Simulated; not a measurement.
# NiAgO2: which magnetic order is lowest, part 2 of 3

A self-consistent run ends on one state, which hangs on the start. Several orders of NiAgO2 are therefore started and their energies compared.

Plane-wave spin-polarised DFT; first run at PBEsol with U = 6 eV on Ni d; each input names its own settings.

So far, largest site moment (μB): step 2 (start 1: ferro ++) 1.39.

### 3. Run 2 (antiferro +−)

Level of this step: PBEsol with U = 6 eV on Ni d; plane-wave spin-polarised DFT, collinear, default PAW files, self-consistent single point.

Opposed moments come next; the k mesh has the same density, so that energies compare.

The shells start from the occupation matrices of the lowest run so far, in the hope that the orders share one orbital state.

File input.yaml:

```yaml
crystal:
  lattice:
    - [2.9991629743, 0.0, 0.0]
    - [-1.4995814871, 2.5973513258, 0.0]
    - [0.0, 0.0, 12.315127]
  atoms:
    - { symbol: Ni, position: [0.0, 0.0, 0.5], spin: 2.0 }
    - { symbol: Ni, position: [0.0, 0.0, 0.0], spin: -2.0 }
    - { symbol: Ag, position: [0.66666667, 0.33333333, 0.75] }
    - { symbol: Ag, position: [0.33333333, 0.66666667, 0.25] }
    - { symbol: O, position: [0.33333333, 0.66666667, 0.418062] }
    - { symbol: O, position: [0.66666667, 0.33333333, 0.918062] }
    - { symbol: O, position: [0.66666667, 0.33333333, 0.581938] }
    - { symbol: O, position: [0.33333333, 0.66666667, 0.081938] }
magnetization:
  spin_polarized: true
kpoints:
  mp_grid: { grid: [12, 12, 4] }
hamiltonian:
  xc: pbesol
  hubbard:
    occupation_matrices:
      a0_more:
        matrix:
          - [0.9956, 0.0, 0.0, 0.0, 0.0]
          - [0.0, 0.9486, 0.0, 0.0, 0.0367]
          - [0.0, 0.0, 0.9486, 0.0367, 0.0]
          - [0.0, 0.0, 0.0367, 0.9649, 0.0]
          - [0.0, 0.0367, 0.0, 0.0, 0.9649]
      a0_less:
        matrix:
          - [0.995, 0.0, 0.0, 0.0, 0.0]
          - [0.0, 0.4976, 0.0, 0.0, 0.3792]
          - [0.0, 0.0, 0.4976, 0.3792, 0.0]
          - [0.0, 0.0, 0.3792, 0.7078, 0.0]
          - [0.0, 0.3792, 0.0, 0.0, 0.7078]
      a1_more:
        matrix:
          - [0.9956, 0.0, 0.0, 0.0, 0.0]
          - [0.0, 0.9486, 0.0, 0.0, -0.0367]
          - [0.0, 0.0, 0.9486, -0.0367, 0.0]
          - [0.0, 0.0, -0.0367, 0.9649, 0.0]
          - [0.0, -0.0367, 0.0, 0.0, 0.9649]
      a1_less:
        matrix:
          - [0.995, 0.0, 0.0, 0.0, 0.0]
          - [0.0, 0.4976, 0.0, 0.0, -0.3792]
          - [0.0, 0.0, 0.4976, -0.3792, 0.0]
          - [0.0, 0.0, -0.3792, 0.7078, 0.0]
          - [0.0, -0.3792, 0.0, 0.0, 0.7078]
    sites:
      - { site: 0, l: d, u_eff: 6.0, starting_ns: [{ spin: up, occupation_matrix: a0_more }, { spin: down, occupation_matrix: a0_less }] }
      - { site: 1, l: d, u_eff: 6.0, starting_ns: [{ spin: up, occupation_matrix: a1_less }, { spin: down, occupation_matrix: a1_more }] }
scf:
  occupations: { method: fermi_dirac, width: 0.1 }
  lower_state_search: "off"
checkpoint:
  write: ground.run
  compress: false
  write_wavefunctions: false
  write_every: 100000
output:
  write_density: true
  write_potential: true
  elf: true
  volumetric_format: npy
```

Command:

```sh
dft run input.yaml --threads 8 --pin off --max-ram 15360MiB --backend cpu --events-out ev --progress --plain --runs-dir out
```

Numbers of over 12 decimals in the logs are rounded to 6 here.

The program printed:

```text
[...]
Crystal: 8 atoms, lattice volume = 95.933 Å³
Basis set: ecut = 420 eV, 1817 PW (Γ)
Bands: 62, of which v1, the nominal top of the filled ones, is band 49 counted from 1 (48 counted from 0)
Symmetry: 12 space group operations
[...]
k-points: 69 of 576
[...]
Starting moments: Σ|m| = 4 μB on 2 of 8 sites
Starting magnetic order: altermagnet, g-wave, bulk spin-momentum locking; spin-degenerate planes through Γ normal to [0 0 1], [1 -1 0], [1 2 0], [2 1 0] of the run's lattice
[...]
SCF iter   1: F=—  HF=-28891.349011 eV  |F-HF|=—  |Δ(HF+E_count)|=         —  Δρ=1.09e-1 (↑1.09e-1 ↓1.09e-1)  dr2=2.74e1  dr2_m=2.73e0  M=0.000 μB ∫|m|=2.352 μB  β_m=0.30  ethr=3.10e-3  ⟨swp⟩=5.3  Hψ=28365  notcnv=0  defer=110
[...]
SCF iter  18: F=-28887.972537 eV  HF=-28887.972537 eV  |F-HF|=3.91e-9  |Δ(HF+E_count)|=   4.27e-8  Δρ=2.18e-6 (↑2.11e-6 ↓2.18e-6)  dr2=8.97e-9  dr2_m=2.00e-9  M=0.000 μB ∫|m|=3.642 μB  ethr=1.02e-10  ⟨swp⟩=1.0  Hψ=22852  notcnv=0
SCF 1 converged in 18 iterations: F = -28887.972537 eV  dr2 = 8.97e-9
[...]
SCF converged after 18 iterations
Magnetization: 0.0000 μB (49.0000 up, 49.0000 down)
Absolute magnetization: 3.6484 μB (∫|ρ↑−ρ↓|, with the PAW one-centre terms)
[...]
Per-site moments (μB) at R_I (Å): [(1.392910, 0.826706), (-1.392909, 0.826706), (1.4579463603861953e-7, 0.853753), (1.45794636175398e-7, 0.853753), (-0.153531, 0.826706), (0.153531, 0.826706), (-0.153531, 0.826706), (0.153531, 0.826706)]
Free energy (F): -28887.972537 eV
[...]
Internal energy: -28887.846802 eV  (E = F + TS)
E sigma→0 (E₀):  -28887.909670 eV
Entropy (-TS):   -0.125735 eV (-15.717 meV/atom)
Fermi energy:    11.112609 eV
[...]
--- Specified on-site occupations, and those of the state reported ---
  electrons in the specified blocks: 16.4568 specified, 16.4554 found
  site 0 (l=d) ↓: largest change of an orbital's occupation 0.0022; electrons 3.4058 specified, 3.4042 found; spectral distance 0.0008
  site 1 (l=d) ↑: largest change of an orbital's occupation 0.0022; electrons 3.4058 specified, 3.4042 found; spectral distance 0.0008
[...]
--- Band table (eV; the first three rows and the last of 138) ---
  k-point 0 ↑: bands = [... 45 lower, 9.6755, 10.2679, 10.2679, 11.5761, 11.5761, 12.9172, 14.4287, 14.6379, ... 9 higher]
  k-point 1 ↑: bands = [... 45 lower, 9.7501, 10.2157, 10.2157, 11.5823, 11.5823, 13.0933, 14.1091, 14.6377, ... 9 higher]
  k-point 2 ↑: bands = [... 45 lower, 9.8412, 10.1449, 10.1449, 11.5887, 11.5887, 13.5281, 13.5702, 14.6375, ... 9 higher]
  k-point 68 ↓: bands = [... 45 lower, 9.0686, 10.0281, 10.0281, 11.1984, 11.1984, 14.3252, 14.3252, 17.2476, ... 9 higher]
Occupation matrices written to <dir>
```

The job ended after 12 s (8 threads of Arm Neoverse V2, shared host; peak memory 1.1 GiB).

Site moment by atom:

```tsv
atom	site moment (μB)
Ni1	1.39
Ni2	-1.39
Ag3	0.00
Ag4	0.00
O5	-0.15
O6	0.15
O7	-0.15
O8	0.15
```

The run ends antiferromagnetic, with moments up to 1.39 μB, 2.23 meV an atom above the first run in free energy.

Spin density in the ac plane at fractional y = 0.333, with atoms of Ag and O within 0.2 Å of it.

Ten even steps from '_' (-0.19 e/Å³) to '@' (0.15 e/Å³), each cell a mean:
```
++++++++++++++************++++
++++++++++++**##@@@@@@@@@@##**
++++++++++++++**##@@@@@@##**++
++++++++++++++++++++++++++++++
++++++++++++++++++++++++++++++
++++++++++++++++++++++++++++++
++++++++++++++++++++++++++++++
++++++++++++++++++++++++++++++
++++++++++++++++++======++++++
++++++++++++++==..______..==++
++++++++++++++==----------==++
++**++++**++++++++++++++++++++
++**####**++++++++++++++++++++
++++++++++++++++++++++++++++++
++++++++++++++++++++++++++++++
++++++++++++++++++++++++++++++
++++++++++++++++++++++++++++++
++++++++++++++++++++++++++++++
++++++++++++++++++++++++++++++
++++++++++++++++++++++++++++++
++++++++++++++++++++++++++++++
++++****++++++++++++++++++++++
++++++++++++++++++++++++++++++
++========++++++++++++++++++++
```
Columns run along a (3.0 Å), rows up along c (12.3 Å). Atoms in or near the plane, at fractional coordinates: Ag at (0.67, 0.75), O at (0.67, 0.92), O at (0.67, 0.58).

Valence density in the ac plane at fractional y = 0.333, with atoms of Ag and O within 0.2 Å of it. It is the smooth field of the valence electrons, not physical close to the nuclei.

Ten steps, logarithmic in the rise over the least value, from '_' (0 e/Å³) to '@' (18 e/Å³), each cell a mean:
```
::::::::::::::--====++====--::
::........::--==**######**==--
..________..::==++**##**++==::
____________..::----------::..
....____....::==++**##**++==::
::........::++##%%@@@@@@%%##++
::........::==**%%@@@@@@%%**==
..________....--====++====--..
..________....::--==++==--::..
....____....--==**######**==--
::........::--==++**##**++==--
::::::::::::::::::------::::..
::::::::::::....__________....
::::----::::..______________..
..::::::::..__________________
__........____________________
..::::::::....______________..
::--====--::::....______....::
::--------::....__________....
............__________________
............__________________
..::::::::....______________..
::::----::::..______________..
::::----::::..................
```
Columns run along a (3.0 Å), rows up along c (12.3 Å). Atoms in or near the plane, at fractional coordinates: Ag at (0.67, 0.75), O at (0.67, 0.92), O at (0.67, 0.58).

ELF in the ac plane at fractional y = 0.333, with atoms of Ag and O within 0.2 Å of it. It is the smooth field of the valence electrons, not physical close to the nuclei.

Ten even steps from '_' (0.02) to '@' (0.82), each cell a mean:
```
............--**%%%%%%%%%%**--
==..____..==%%@@@@**==**@@@@%%
==..____..==##@@@@%%##%%@@@@##
..________..::--==++++++==--::
............::--====++====--::
--::....::--==**##@@@@@@##**==
::........::==++##%%%%%%##++==
....____......::::------::::..
::________::==**####%%####**==
==..____..==%%@@@@##++##@@@@%%
::........--**@@@@%%##%%@@@@**
....::::......--++******++--..
..............______________..
==++****++==::..__________..::
==++****++==::______________::
....::::....__________________
..::::::::........______......
----====----::::..........::::
::--------::::..............::
..............______________..
::--------::..______________..
==**####**==::..__________..::
::--====--::....__________....
..............................
```
Columns run along a (3.0 Å), rows up along c (12.3 Å). Atoms in or near the plane, at fractional coordinates: Ag at (0.67, 0.75), O at (0.67, 0.92), O at (0.67, 0.58).

### 4. Order 3, typed as antiferro q=(0,1/2,1/2) +−+−

Wavevectors q are in fractions of the reciprocal vectors of the first cell as typed.

To compare like with like, the orbital state of the lowest run so far is carried over.

This order needs a doubled cell of 16 atoms.

File input.yaml:

```yaml
crystal:
  lattice:
    - [2.9991629743, 0.0, 0.0]
    - [-2.9991629742, 5.1947026516, 0.0]
    - [-1.4995814871, 2.5973513258, 12.315127]
  atoms:
    - { symbol: Ni, position: [0.0, 0.75, 0.5], spin: 2.0 }
    - { symbol: Ni, position: [0.0, 0.25, 0.5], spin: -2.0 }
    - { symbol: Ni, position: [0.0, 0.0, 0.0], spin: 2.0 }
    - { symbol: Ni, position: [0.0, 0.5, 0.0], spin: -2.0 }
    - { symbol: Ag, position: [0.66666667, 0.791666665, 0.75] }
    - { symbol: Ag, position: [0.66666667, 0.291666665, 0.75] }
    - { symbol: Ag, position: [0.33333333, 0.208333335, 0.25] }
    - { symbol: Ag, position: [0.33333333, 0.708333335, 0.25] }
    - { symbol: O, position: [0.33333333, 0.124302335, 0.418062] }
    - { symbol: O, position: [0.33333333, 0.624302335, 0.418062] }
    - { symbol: O, position: [0.66666667, 0.707635665, 0.918062] }
    - { symbol: O, position: [0.66666667, 0.207635665, 0.918062] }
    - { symbol: O, position: [0.66666667, 0.875697665, 0.581938] }
    - { symbol: O, position: [0.66666667, 0.375697665, 0.581938] }
    - { symbol: O, position: [0.33333333, 0.292364335, 0.081938] }
    - { symbol: O, position: [0.33333333, 0.792364335, 0.081938] }
magnetization:
  spin_polarized: true
kpoints:
  mp_grid: { grid: [11, 11, 11] }
hamiltonian:
  xc: pbesol
  hubbard:
    occupation_matrices:
      a0_more:
        matrix:
          - [0.9956, 0.0, 0.0, 0.0, 0.0]
          - [0.0, 0.9486, 0.0, 0.0, 0.0367]
          - [0.0, 0.0, 0.9486, 0.0367, 0.0]
          - [0.0, 0.0, 0.0367, 0.9649, 0.0]
          - [0.0, 0.0367, 0.0, 0.0, 0.9649]
      a0_less:
        matrix:
          - [0.995, 0.0, 0.0, 0.0, 0.0]
          - [0.0, 0.4976, 0.0, 0.0, 0.3792]
          - [0.0, 0.0, 0.4976, 0.3792, 0.0]
          - [0.0, 0.0, 0.3792, 0.7078, 0.0]
          - [0.0, 0.3792, 0.0, 0.0, 0.7078]
      a1_more:
        matrix:
          - [0.9956, 0.0, 0.0, 0.0, 0.0]
          - [0.0, 0.9486, 0.0, 0.0, -0.0367]
          - [0.0, 0.0, 0.9486, -0.0367, 0.0]
          - [0.0, 0.0, -0.0367, 0.9649, 0.0]
          - [0.0, -0.0367, 0.0, 0.0, 0.9649]
      a1_less:
        matrix:
          - [0.995, 0.0, 0.0, 0.0, 0.0]
          - [0.0, 0.4976, 0.0, 0.0, -0.3792]
          - [0.0, 0.0, 0.4976, -0.3792, 0.0]
          - [0.0, 0.0, -0.3792, 0.7078, 0.0]
          - [0.0, -0.3792, 0.0, 0.0, 0.7078]
    sites:
      - { site: 0, l: d, u_eff: 6.0, starting_ns: [{ spin: up, occupation_matrix: a0_more }, { spin: down, occupation_matrix: a0_less }] }
      - { site: 1, l: d, u_eff: 6.0, starting_ns: [{ spin: up, occupation_matrix: a0_less }, { spin: down, occupation_matrix: a0_more }] }
      - { site: 2, l: d, u_eff: 6.0, starting_ns: [{ spin: up, occupation_matrix: a1_more }, { spin: down, occupation_matrix: a1_less }] }
      - { site: 3, l: d, u_eff: 6.0, starting_ns: [{ spin: up, occupation_matrix: a1_less }, { spin: down, occupation_matrix: a1_more }] }
scf:
  occupations: { method: fermi_dirac, width: 0.1 }
  lower_state_search: "off"
checkpoint:
  write: ground.run
  compress: false
  write_wavefunctions: false
  write_every: 100000
```

The program printed:

```text
[...]
Crystal: 16 atoms, lattice volume = 191.867 Å³
Basis set: ecut = 420 eV, 3693 PW (Γ)
Bands: 123, of which v1, the nominal top of the filled ones, is band 98 counted from 1 (97 counted from 0)
Symmetry: 4 space group operations
[...]
k-points: 216 of 1331 (time reversal used)
[...]
Starting moments: Σ|m| = 8 μB on 4 of 16 sites
[...]
Free energy (F): -57775.804797 eV
[...]
Internal energy: -57775.560465 eV  (E = F + TS)
E sigma→0 (E₀):  -57775.682631 eV
Entropy (-TS):   -0.244331 eV (-15.271 meV/atom)
Fermi energy:    11.029063 eV
[...]
--- Specified on-site occupations, and those of the state reported ---
  electrons in the specified blocks: 32.9136 specified, 32.9325 found
[...]
Occupation matrices written to <dir>
[key lines of the parts left out:]
SCF converged after 20 iterations
Magnetization: -0.0001 μB (98.0000 up, 98.0000 down)
```

Run time: 4.5 min. Hardware: 8 threads; peak memory 7.5 GiB; 36 min of CPU time.

Site moment by atom:

```tsv
atom	site moment (μB)
Ni1	1.40
Ni2	-1.40
Ni3	1.40
Ni4	-1.40
Ag5	0.00
Ag6	0.00
Ag7	0.02
Ag8	-0.02
O9	0.06
O10	-0.06
O11	0.06
O12	-0.06
O13	-0.06
O14	0.06
O15	0.06
O16	-0.06
```

The run ends antiferromagnetic, with moments up to 1.4 μB, 11.0 meV an atom above the first run in free energy.

### 5. Start 4: antiferro q=(0,1/2,0) +−+−

The density is converged from the given moments; the state reached depends on that start.

To compare like with like, the orbital state of the lowest run so far is carried over.

This order needs a doubled cell of 16 atoms.

This run holds the same structure in another cell (c 12.675 → 12.315 Å, α 76.3 → 90.0°, β 96.8 → 90.0°).

input.yaml, the sections that differ from step 4:

```yaml
crystal:
  lattice:
    - [2.9991629743, 0.0, 0.0]
    - [-2.9991629742, 5.1947026516, 0.0]
    - [0.0, 0.0, 12.315127]
  atoms:
    - { symbol: Ni, position: [0.0, 0.0, 0.5], spin: 2.0 }
    - { symbol: Ni, position: [0.0, 0.5, 0.5], spin: -2.0 }
    - { symbol: Ni, position: [0.0, 0.0, 0.0], spin: 2.0 }
    - { symbol: Ni, position: [0.0, 0.5, 0.0], spin: -2.0 }
    - { symbol: Ag, position: [0.66666667, 0.166666665, 0.75] }
    - { symbol: Ag, position: [0.66666667, 0.666666665, 0.75] }
    - { symbol: Ag, position: [0.33333333, 0.333333335, 0.25] }
    - { symbol: Ag, position: [0.33333333, 0.833333335, 0.25] }
    - { symbol: O, position: [0.33333333, 0.333333335, 0.418062] }
    - { symbol: O, position: [0.33333333, 0.833333335, 0.418062] }
    - { symbol: O, position: [0.66666667, 0.166666665, 0.918062] }
    - { symbol: O, position: [0.66666667, 0.666666665, 0.918062] }
    - { symbol: O, position: [0.66666667, 0.166666665, 0.581938] }
    - { symbol: O, position: [0.66666667, 0.666666665, 0.581938] }
    - { symbol: O, position: [0.33333333, 0.333333335, 0.081938] }
    - { symbol: O, position: [0.33333333, 0.833333335, 0.081938] }
kpoints:
  mp_grid: { grid: [12, 6, 4] }
# magnetization, hamiltonian, scf, checkpoint: as in step 4
```

The program printed:

```text
[...]
Crystal: 16 atoms, lattice volume = 191.867 Å³
Basis set: ecut = 420 eV, 3695 PW (Γ)
Bands: 123, of which v1, the nominal top of the filled ones, is band 98 counted from 1 (97 counted from 0)
Symmetry: 8 space group operations
[...]
k-points: 75 of 288
[...]
Starting moments: Σ|m| = 8 μB on 4 of 16 sites
[...]
Free energy (F): -57775.813709 eV
[...]
Internal energy: -57775.568004 eV  (E = F + TS)
E sigma→0 (E₀):  -57775.690856 eV
Entropy (-TS):   -0.245705 eV (-15.357 meV/atom)
Fermi energy:    11.040825 eV
[...]
--- Specified on-site occupations, and those of the state reported ---
  electrons in the specified blocks: 32.9136 specified, 32.9296 found
[...]
Occupation matrices written to <dir>
[key lines of the parts left out:]
SCF converged after 16 iterations
Magnetization: 0.0000 μB (98.0000 up, 98.0000 down)
```

Run time: 35 s. Hardware: 8 threads; peak memory 3.2 GiB; 4.6 min of CPU time.

The run ends antiferromagnetic, with moments up to 1.40 μB, 10.4 meV an atom above the first run in free energy.

### 6. Start 5: antiferro q=(0,0,1/2) +−+−

A self-consistent run from these starting moments shows which magnetic state they lead to.

The shells start from the occupation matrices of the lowest run so far, in the hope that the orders share one orbital state.

The cell is doubled to 16 atoms to hold this order.

This run holds the same structure in another cell (b 5.998 → 2.999 Å, c 12.315 → 24.630 Å).

input.yaml, the sections that differ from step 5:

```yaml
crystal:
  lattice:
    - [2.9991629743, 0.0, 0.0]
    - [-1.4995814871, 2.5973513258, 0.0]
    - [0.0, 0.0, 24.630254]
  atoms:
    - { symbol: Ni, position: [0.0, 0.0, 0.25], spin: 2.0 }
    - { symbol: Ni, position: [0.0, 0.0, 0.75], spin: -2.0 }
    - { symbol: Ni, position: [0.0, 0.0, 0.0], spin: 2.0 }
    - { symbol: Ni, position: [0.0, 0.0, 0.5], spin: -2.0 }
    - { symbol: Ag, position: [0.66666667, 0.33333333, 0.375] }
    - { symbol: Ag, position: [0.66666667, 0.33333333, 0.875] }
    - { symbol: Ag, position: [0.33333333, 0.66666667, 0.125] }
    - { symbol: Ag, position: [0.33333333, 0.66666667, 0.625] }
    - { symbol: O, position: [0.33333333, 0.66666667, 0.209031] }
    - { symbol: O, position: [0.33333333, 0.66666667, 0.709031] }
    - { symbol: O, position: [0.66666667, 0.33333333, 0.459031] }
    - { symbol: O, position: [0.66666667, 0.33333333, 0.959031] }
    - { symbol: O, position: [0.66666667, 0.33333333, 0.290969] }
    - { symbol: O, position: [0.66666667, 0.33333333, 0.790969] }
    - { symbol: O, position: [0.33333333, 0.66666667, 0.040969] }
    - { symbol: O, position: [0.33333333, 0.66666667, 0.540969] }
kpoints:
  mp_grid: { grid: [12, 12, 2] }
# magnetization, hamiltonian, scf, checkpoint: as in step 5
```

The program printed:

```text
[...]
Crystal: 16 atoms, lattice volume = 191.867 Å³
Basis set: ecut = 420 eV, 3611 PW (Γ)
Bands: 123, of which v1, the nominal top of the filled ones, is band 98 counted from 1 (97 counted from 0)
Symmetry: 12 space group operations
[...]
k-points: 38 of 288 (time reversal used)
[...]
Starting moments: Σ|m| = 8 μB on 4 of 16 sites
[...]
Free energy (F): -57775.962407 eV
[...]
Internal energy: -57775.735951 eV  (E = F + TS)
E sigma→0 (E₀):  -57775.849179 eV
Entropy (-TS):   -0.226456 eV (-14.153 meV/atom)
Fermi energy:    11.094552 eV
[...]
--- Specified on-site occupations, and those of the state reported ---
  electrons in the specified blocks: 32.9136 specified, 32.9122 found
[...]
Occupation matrices written to <dir>
[key lines of the parts left out:]
SCF converged after 19 iterations
Magnetization: 0.0000 μB (98.0000 up, 98.0000 down)
```

Run time: 22 s. Hardware: 8 threads; peak memory 2.1 GiB.

The run ends antiferromagnetic, with moments up to 1.39 μB, 1.15 meV an atom above the first run in free energy.

[end of part 2 of 3]

[Logs and program files are shortened in this print: banners, set-up blocks, solver, clock and traceback lines can be left out without a mark of their own.]

[Logs are printed without paths, hosts, clocks, repeated set-up lines and the standing remarks that a program may print on its own settings, such as how far it seeks lower states.]

[Hosts, paths, dates, database ids (printed as entryN), source tags and the programs' standing remarks are cut or masked in the printed files.]

[Where a cell is said to come from a database of computed structures, the database is the Materials Project.]
